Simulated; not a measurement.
**MnF3: which magnetic order is lowest**

Aim: find out whether MnF3 carries moments, and which collinear order costs least.

Main program and level: unnamed code; LDA with U = 3.2 eV on Mn d; plane-wave spin-polarised DFT, collinear, default PAW files, self-consistent single point.

Report form: the programs' logs are mostly left out.

### Step 1. The structure

Symmetry: Pbam, No. 55, orthorhombic system. Conventional cell: a = 5.403 Å, b = 5.595 Å, c = 3.871 Å, α = 90.00°, β = 90.00°, γ = 90.00°. Nearest to Mn lie 6 F at 1.85 to 2.10 Å. Nearest to F lie 2 Mn at 1.94 Å. F has 2 Mn at 1.85 to 2.10 Å nearest. Farther neighbours and most contacts between anions are not listed.

Structure file:

```cif
data_structure
_symmetry_space_group_name_H-M 'P 1'
_symmetry_Int_Tables_number 1
_cell_length_a 5.4034
_cell_length_b 5.5954
_cell_length_c 3.8714
_cell_angle_alpha 90.000
_cell_angle_beta 90.000
_cell_angle_gamma 90.000
_cell_volume 117.05
loop_
_atom_site_label
_atom_site_type_symbol
_atom_site_fract_x
_atom_site_fract_y
_atom_site_fract_z
_atom_site_occupancy
Mn1 Mn 0.50000 0.00000 0.50000 1
Mn2 Mn 0.00000 0.50000 0.50000 1
F3 F 0.50000 0.00000 0.00000 1
F4 F 0.28078 0.31006 0.50000 1
F5 F 0.21922 0.81006 0.50000 1
F6 F 0.00000 0.50000 0.00000 1
F7 F 0.78078 0.18994 0.50000 1
F8 F 0.71922 0.68994 0.50000 1
```

### Step 2. Start 1: ferro ++

The first start has every moment pointing the same way.

Contents of input.yaml:

```yaml
crystal:
  lattice:
    - [5.403362, 0.0, 0.0]
    - [0.0, 5.595392, 0.0]
    - [0.0, 0.0, 3.871361]
  atoms:
    - { symbol: Mn, position: [0.5, 0.0, 0.5], spin: 4.5 }
    - { symbol: Mn, position: [0.0, 0.5, 0.5], spin: 4.5 }
    - { symbol: F, position: [0.5, 0.0, 0.0] }
    - { symbol: F, position: [0.280777, 0.310064, 0.5] }
    - { symbol: F, position: [0.219223, 0.810064, 0.5] }
    - { symbol: F, position: [0.0, 0.5, 0.0] }
    - { symbol: F, position: [0.780777, 0.189936, 0.5] }
    - { symbol: F, position: [0.719223, 0.689936, 0.5] }
magnetization:
  spin_polarized: true
kpoints:
  mp_grid: { grid: [6, 6, 8] }
hamiltonian:
  xc: lda
  hubbard:
    sites: [{ species: Mn, l: d, u_eff: 3.2 }]
    projectors: ortho-atomic
scf:
  occupations: { method: fermi_dirac, width: 0.1 }
checkpoint:
  write: ground.run
  compress: false
  write_wavefunctions: false
  write_every: 100000
```

Started as:

```console
$ dft run input.yaml --threads 4 --pin off --max-ram 8192MiB --backend cpu --events-out ev --progress --plain --runs-dir out
```

The job ended after 22 s (4 threads of Arm Neoverse V1, shared host; peak memory 1.1 GiB).

Site moment by atom:

| atom | site moment (μB) |
| --- | --- |
| Mn1 | 3.31 |
| Mn2 | 3.31 |
| F3 | 0.02 |
| F4 | 0.02 |
| F5 | 0.02 |
| F6 | 0.02 |
| F7 | 0.02 |
| F8 | 0.02 |

The run ends ferromagnetic, with moments up to 3.31 μB.

### Step 3. Order 2, typed as antiferro q=(1/2,1/2,1/2) +−+−

Wavevectors q are in fractions of the reciprocal vectors of the first cell as typed.

Opposed moments come next.

To compare like with like, the orbital state of the lowest run so far is carried over.

The cell is doubled to 16 atoms to hold this order.

Contents of input.yaml:

```yaml
crystal:
  lattice:
    - [10.806724, 0.0, 0.0]
    - [5.403362, 5.595392, 0.0]
    - [5.403362, 0.0, 3.871361]
  atoms:
    - { symbol: Mn, position: [0.0, 0.0, 0.5], spin: 4.5 }
    - { symbol: Mn, position: [0.5, 0.0, 0.5], spin: -4.5 }
    - { symbol: Mn, position: [0.5, 0.5, 0.5], spin: 4.5 }
    - { symbol: Mn, position: [0.0, 0.5, 0.5], spin: -4.5 }
    - { symbol: F, position: [0.25, 0.0, 0.0] }
    - { symbol: F, position: [0.75, 0.0, 0.0] }
    - { symbol: F, position: [0.7353565, 0.310064, 0.5] }
    - { symbol: F, position: [0.2353565, 0.310064, 0.5] }
    - { symbol: F, position: [0.4545795, 0.810064, 0.5] }
    - { symbol: F, position: [0.9545795, 0.810064, 0.5] }
    - { symbol: F, position: [0.75, 0.5, 0.0] }
    - { symbol: F, position: [0.25, 0.5, 0.0] }
    - { symbol: F, position: [0.0454205, 0.189936, 0.5] }
    - { symbol: F, position: [0.5454205, 0.189936, 0.5] }
    - { symbol: F, position: [0.7646435, 0.689936, 0.5] }
    - { symbol: F, position: [0.2646435, 0.689936, 0.5] }
magnetization:
  spin_polarized: true
kpoints:
  mp_grid: { grid: [7, 5, 7] }
hamiltonian:
  xc: lda
  hubbard:
    occupation_matrices:
      a0_more:
        matrix:
          - [0.6992, 0.0, 0.0, 0.0706, 0.2134]
          - [0.0, 0.9956, -0.0008, 0.0, 0.0]
          - [0.0, -0.0008, 0.9961, 0.0, 0.0]
          - [0.0706, 0.0, 0.0, 0.9639, -0.0873]
          - [0.2134, 0.0, 0.0, -0.0873, 0.752]
      a0_less:
        matrix:
          - [0.1723, 0.0, 0.0, -0.012, -0.0412]
          - [0.0, 0.0852, 0.0187, 0.0, 0.0]
          - [0.0, 0.0187, 0.0722, 0.0, 0.0]
          - [-0.012, 0.0, 0.0, 0.0859, 0.023]
          - [-0.0412, 0.0, 0.0, 0.023, 0.1626]
      a1_more:
        matrix:
          - [0.6992, 0.0, 0.0, 0.0706, -0.2134]
          - [0.0, 0.9956, 0.0008, 0.0, 0.0]
          - [0.0, 0.0008, 0.9961, 0.0, 0.0]
          - [0.0706, 0.0, 0.0, 0.9639, 0.0873]
          - [-0.2134, 0.0, 0.0, 0.0873, 0.752]
      a1_less:
        matrix:
          - [0.1723, 0.0, 0.0, -0.012, 0.0412]
          - [0.0, 0.0852, -0.0187, 0.0, 0.0]
          - [0.0, -0.0187, 0.0722, 0.0, 0.0]
          - [-0.012, 0.0, 0.0, 0.0859, -0.023]
          - [0.0412, 0.0, 0.0, -0.023, 0.1626]
    sites:
      - { site: 0, l: d, u_eff: 3.2, starting_ns: [{ spin: up, occupation_matrix: a0_more }, { spin: down, occupation_matrix: a0_less }] }
      - { site: 1, l: d, u_eff: 3.2, starting_ns: [{ spin: up, occupation_matrix: a0_less }, { spin: down, occupation_matrix: a0_more }] }
      - { site: 2, l: d, u_eff: 3.2, starting_ns: [{ spin: up, occupation_matrix: a1_more }, { spin: down, occupation_matrix: a1_less }] }
      - { site: 3, l: d, u_eff: 3.2, starting_ns: [{ spin: up, occupation_matrix: a1_less }, { spin: down, occupation_matrix: a1_more }] }
    projectors: ortho-atomic
scf:
  occupations: { method: fermi_dirac, width: 0.1 }
  lower_state_search: "off"
checkpoint:
  write: ground.run
  compress: false
  write_wavefunctions: false
  write_every: 100000
output:
  write_density: true
  write_potential: true
  elf: true
  volumetric_format: npy
```

Wall time 1.8 min (4 threads); peak memory 2.8 GiB; 7.2 min of CPU time.

Site moment by atom:

| atom | site moment (μB) |
| --- | --- |
| Mn1 | 3.19 |
| Mn2 | -3.19 |
| Mn3 | 3.30 |
| Mn4 | -3.30 |
| F5 | 0.00 |
| F6 | 0.00 |
| F7 | 0.03 |
| F8 | -0.03 |
| F9 | 0.02 |
| F10 | -0.02 |
| F11 | 0.00 |
| F12 | 0.00 |
| F13 | -0.02 |
| F14 | 0.02 |
| F15 | -0.03 |
| F16 | 0.03 |

The run ends antiferromagnetic, with moments up to 3.30 μB, 16.8 meV an atom above the first run in free energy.

### Step 4. Start 3: antiferro +−

The density is converged from the given moments; the state reached depends on that start.

The shells start from the occupation matrices of the lowest run so far, in the hope that the orders share one orbital state.

Contents of input.yaml:

```yaml
crystal:
  lattice:
    - [5.403362, 0.0, 0.0]
    - [0.0, 5.595392, 0.0]
    - [0.0, 0.0, 3.871361]
  atoms:
    - { symbol: Mn, position: [0.5, 0.0, 0.5], spin: 4.5 }
    - { symbol: Mn, position: [0.0, 0.5, 0.5], spin: -4.5 }
    - { symbol: F, position: [0.5, 0.0, 0.0] }
    - { symbol: F, position: [0.280777, 0.310064, 0.5] }
    - { symbol: F, position: [0.219223, 0.810064, 0.5] }
    - { symbol: F, position: [0.0, 0.5, 0.0] }
    - { symbol: F, position: [0.780777, 0.189936, 0.5] }
    - { symbol: F, position: [0.719223, 0.689936, 0.5] }
magnetization:
  spin_polarized: true
kpoints:
  mp_grid: { grid: [6, 6, 8] }
hamiltonian:
  xc: lda
  hubbard:
    occupation_matrices:
      a0_more:
        matrix:
          - [0.6992, 0.0, 0.0, 0.0706, 0.2134]
          - [0.0, 0.9956, -0.0008, 0.0, 0.0]
          - [0.0, -0.0008, 0.9961, 0.0, 0.0]
          - [0.0706, 0.0, 0.0, 0.9639, -0.0873]
          - [0.2134, 0.0, 0.0, -0.0873, 0.752]
      a0_less:
        matrix:
          - [0.1723, 0.0, 0.0, -0.012, -0.0412]
          - [0.0, 0.0852, 0.0187, 0.0, 0.0]
          - [0.0, 0.0187, 0.0722, 0.0, 0.0]
          - [-0.012, 0.0, 0.0, 0.0859, 0.023]
          - [-0.0412, 0.0, 0.0, 0.023, 0.1626]
      a1_more:
        matrix:
          - [0.6992, 0.0, 0.0, 0.0706, -0.2134]
          - [0.0, 0.9956, 0.0008, 0.0, 0.0]
          - [0.0, 0.0008, 0.9961, 0.0, 0.0]
          - [0.0706, 0.0, 0.0, 0.9639, 0.0873]
          - [-0.2134, 0.0, 0.0, 0.0873, 0.752]
      a1_less:
        matrix:
          - [0.1723, 0.0, 0.0, -0.012, 0.0412]
          - [0.0, 0.0852, -0.0187, 0.0, 0.0]
          - [0.0, -0.0187, 0.0722, 0.0, 0.0]
          - [-0.012, 0.0, 0.0, 0.0859, -0.023]
          - [0.0412, 0.0, 0.0, -0.023, 0.1626]
    sites:
      - { site: 0, l: d, u_eff: 3.2, starting_ns: [{ spin: up, occupation_matrix: a0_more }, { spin: down, occupation_matrix: a0_less }] }
      - { site: 1, l: d, u_eff: 3.2, starting_ns: [{ spin: up, occupation_matrix: a1_less }, { spin: down, occupation_matrix: a1_more }] }
    projectors: ortho-atomic
scf:
  occupations: { method: fermi_dirac, width: 0.1 }
  lower_state_search: "off"
checkpoint:
  write: ground.run
  compress: false
  write_wavefunctions: false
  write_every: 100000
```

Wall time 26 s (4 threads); peak memory 1.2 GiB; 97 s of CPU time.

Site moment by atom:

| atom | site moment (μB) |
| --- | --- |
| Mn1 | 3.24 |
| Mn2 | -3.24 |
| F3 | 0.03 |
| F4 | 0.02 |
| F5 | -0.02 |
| F6 | -0.03 |
| F7 | -0.02 |
| F8 | 0.02 |

The run ends antiferromagnetic, with moments up to 3.24 μB, 21.3 meV an atom above the first run in free energy.

### Step 5. Order 4, typed as antiferro q=(1/2,0,0) +−+−

To compare like with like, the orbital state of the lowest run so far is carried over.

This order needs a doubled cell of 16 atoms.

Changes to input.yaml since step 4:

```diff
@@ -2,3 +2,3 @@
   lattice:
-    - [5.403362, 0.0, 0.0]
+    - [10.806724, 0.0, 0.0]
     - [0.0, 5.595392, 0.0]
@@ -6,10 +6,18 @@
   atoms:
-    - { symbol: Mn, position: [0.5, 0.0, 0.5], spin: 4.5 }
-    - { symbol: Mn, position: [0.0, 0.5, 0.5], spin: -4.5 }
-    - { symbol: F, position: [0.5, 0.0, 0.0] }
-    - { symbol: F, position: [0.280777, 0.310064, 0.5] }
-    - { symbol: F, position: [0.219223, 0.810064, 0.5] }
+    - { symbol: Mn, position: [0.25, 0.0, 0.5], spin: 4.5 }
+    - { symbol: Mn, position: [0.75, 0.0, 0.5], spin: -4.5 }
+    - { symbol: Mn, position: [0.0, 0.5, 0.5], spin: 4.5 }
+    - { symbol: Mn, position: [0.5, 0.5, 0.5], spin: -4.5 }
+    - { symbol: F, position: [0.25, 0.0, 0.0] }
+    - { symbol: F, position: [0.75, 0.0, 0.0] }
+    - { symbol: F, position: [0.1403885, 0.310064, 0.5] }
+    - { symbol: F, position: [0.6403885, 0.310064, 0.5] }
+    - { symbol: F, position: [0.1096115, 0.810064, 0.5] }
+    - { symbol: F, position: [0.6096115, 0.810064, 0.5] }
     - { symbol: F, position: [0.0, 0.5, 0.0] }
-    - { symbol: F, position: [0.780777, 0.189936, 0.5] }
-    - { symbol: F, position: [0.719223, 0.689936, 0.5] }
+    - { symbol: F, position: [0.5, 0.5, 0.0] }
+    - { symbol: F, position: [0.3903885, 0.189936, 0.5] }
+    - { symbol: F, position: [0.8903885, 0.189936, 0.5] }
+    - { symbol: F, position: [0.3596115, 0.689936, 0.5] }
+    - { symbol: F, position: [0.8596115, 0.689936, 0.5] }
 magnetization:
@@ -17,3 +25,3 @@
 kpoints:
-  mp_grid: { grid: [6, 6, 8] }
+  mp_grid: { grid: [3, 6, 8] }
 hamiltonian:
@@ -52,3 +60,5 @@
       - { site: 0, l: d, u_eff: 3.2, starting_ns: [{ spin: up, occupation_matrix: a0_more }, { spin: down, occupation_matrix: a0_less }] }
-      - { site: 1, l: d, u_eff: 3.2, starting_ns: [{ spin: up, occupation_matrix: a1_less }, { spin: down, occupation_matrix: a1_more }] }
+      - { site: 1, l: d, u_eff: 3.2, starting_ns: [{ spin: up, occupation_matrix: a0_less }, { spin: down, occupation_matrix: a0_more }] }
+      - { site: 2, l: d, u_eff: 3.2, starting_ns: [{ spin: up, occupation_matrix: a1_more }, { spin: down, occupation_matrix: a1_less }] }
+      - { site: 3, l: d, u_eff: 3.2, starting_ns: [{ spin: up, occupation_matrix: a1_less }, { spin: down, occupation_matrix: a1_more }] }
     projectors: ortho-atomic
```

Elapsed: 94 s, on 4 threads; peak memory 1.9 GiB; 6.2 min of CPU time.

The run ends antiferromagnetic, with moments up to 3.27 μB, 10.2 meV an atom above the first run in free energy.

### Step 6. Start 5: antiferro q=(0,0,1/2) +−+−

To compare like with like, the orbital state of the lowest run so far is carried over.

This order needs a doubled cell of 16 atoms.

This run holds the same structure in another cell (a 10.807 → 5.403 Å, c 3.871 → 7.743 Å).

input.yaml, the sections that differ from step 5:

```yaml
crystal:
  lattice:
    - [5.403362, 0.0, 0.0]
    - [0.0, 5.595392, 0.0]
    - [0.0, 0.0, 7.742722]
  atoms:
    - { symbol: Mn, position: [0.5, 0.0, 0.25], spin: 4.5 }
    - { symbol: Mn, position: [0.5, 0.0, 0.75], spin: -4.5 }
    - { symbol: Mn, position: [0.0, 0.5, 0.25], spin: 4.5 }
    - { symbol: Mn, position: [0.0, 0.5, 0.75], spin: -4.5 }
    - { symbol: F, position: [0.5, 0.0, 0.0] }
    - { symbol: F, position: [0.5, 0.0, 0.5] }
    - { symbol: F, position: [0.280777, 0.310064, 0.25] }
    - { symbol: F, position: [0.280777, 0.310064, 0.75] }
    - { symbol: F, position: [0.219223, 0.810064, 0.25] }
    - { symbol: F, position: [0.219223, 0.810064, 0.75] }
    - { symbol: F, position: [0.0, 0.5, 0.0] }
    - { symbol: F, position: [0.0, 0.5, 0.5] }
    - { symbol: F, position: [0.780777, 0.189936, 0.25] }
    - { symbol: F, position: [0.780777, 0.189936, 0.75] }
    - { symbol: F, position: [0.719223, 0.689936, 0.25] }
    - { symbol: F, position: [0.719223, 0.689936, 0.75] }
kpoints:
  mp_grid: { grid: [6, 6, 4] }
# magnetization, hamiltonian, scf, checkpoint: as in step 5
```

The job ended after 33 s (4 threads; peak memory 2.1 GiB; 2.1 min of CPU time).

The run ends antiferromagnetic, with moments up to 3.28 μB, 4.63 meV an atom above the first run in free energy.

### Step 7. Ranking

Lowest of the starts tried; no proof of the ground state. Ranking, by row:

| typed order | final state | order kept | energy over the lowest (meV an atom) | energy (meV a magnetic atom) | largest moment (μB) | net moment (μB a cell) | atoms |
| --- | --- | --- | --- | --- | --- | --- | --- |
| ferro ++ | ferromagnetic | yes | 0 | 0 | 3.305 | 8 | 8 |
| antiferro q=(0,0,1/2) +-+- | antiferromagnetic | yes | 4.628 | 18.51 | 3.279 | 0 | 16 |
| antiferro q=(1/2,0,0) +-+- | antiferromagnetic | yes | 10.16 | 40.63 | 3.274 | 0 | 16 |
| antiferro q=(1/2,1/2,1/2) +-+- | antiferromagnetic | yes | 16.79 | 67.16 | 3.296 | 0 | 16 |
| antiferro +- | antiferromagnetic | yes | 21.26 | 85.03 | 3.244 | 0 | 8 |

### Step 8. Do the couplings give these energies?

Couplings from a run on the lowest state (constrained moments), the nearest shells, then any above a tenth of the largest J:

| pair | distance (Å) | mean J (meV) | range within the shell (meV) |
| --- | --- | --- | --- |
| Mn–Mn | 3.87 | 6.06 | 0 |
| Mn–Mn | 3.89 | 10.2 | 0 |
| Mn–Mn | 5.40 | -0.0536 | 0 |
| Mn–Mn | 5.49 | -0.00698 | 0 |
| Mn–Mn | 5.60 | -0.0685 | 0 |
| Mn–Mn | 6.65 | 0.00119 | 0 |
| Mn–Mn | 6.80 | 0.003 | 0 |
| Mn–Mn | 7.74 | 0.316 | 0 |

With E = −Σ J e·e over ordered pairs, summed pair by pair out to 11.73 Å, the orders cost (meV a magnetic atom):

| typed order | self-consistent | from the couplings |
| --- | --- | --- |
| ferro ++ | 0.0 | 0.0 |
| antiferro q=(0,0,1/2) +-+- | 18.5 | 24.4 |
| antiferro q=(1/2,0,0) +-+- | 40.6 | 40.1 |
| antiferro q=(1/2,1/2,1/2) +-+- | 67.2 | 64.4 |
| antiferro +- | 85.0 | 80.9 |

### Step 9. Summary of results

```json
{
  "lowest state found": "ferromagnetic (typed ferro ++)",
  "largest site moment in that state": "3.31 μB",
  "net moment a cell in that state": "8 μB",
  "next state": "antiferromagnetic, 18.5 meV a magnetic atom higher"
}
```

**Reading.** Of the runs that finished, the ferromagnetic state from the start «ferro ++» lies lowest, with moments up to 3.31 μB, 19 meV a magnetic atom below the next, an antiferromagnetic state. The moments on Mn change by no more than 4 % between the orders, so they keep their size. The couplings rank the orders as the self-consistent runs do; the largest miss is 5.87 meV, on an order at 18.5 meV. These are free energies at a smearing of 0.1 eV; extrapolated to zero width the step to the next state is 13.5 meV a magnetic atom.

To bear in mind: The k meshes of the cells are not all equivalent, which blurs small differences. Only free energies at a smearing of 0.1 eV are compared; with states at the Fermi level the differences shift at zero width. Only 5 distinct end states were reached, which is no proof of the ground state: further patterns and wavevectors are not in the ranking. The cell is a computed entry of a database, at its computed volume; whether it is the phase that this substance takes at low temperature was not checked, so the results belong to this structure alone. This state has no gap, for one spin at least. Whether the real crystal is a metal was not checked: correlation or a distortion that this level or cell lacks can open a gap in such compounds, and a U can create order in a metal.

[Logs and program files are shortened in this print: banners, set-up blocks, solver, clock and traceback lines can be left out without a mark of their own.]

[Logs are printed without paths, hosts, clocks, repeated set-up lines and the standing remarks that a program may print on its own settings, such as how far it seeks lower states.]

[Hosts, paths, dates, database ids (printed as entryN), source tags and the programs' standing remarks are cut or masked in the printed files.]

[Where a cell is said to come from a database of computed structures, the database is the Materials Project.]
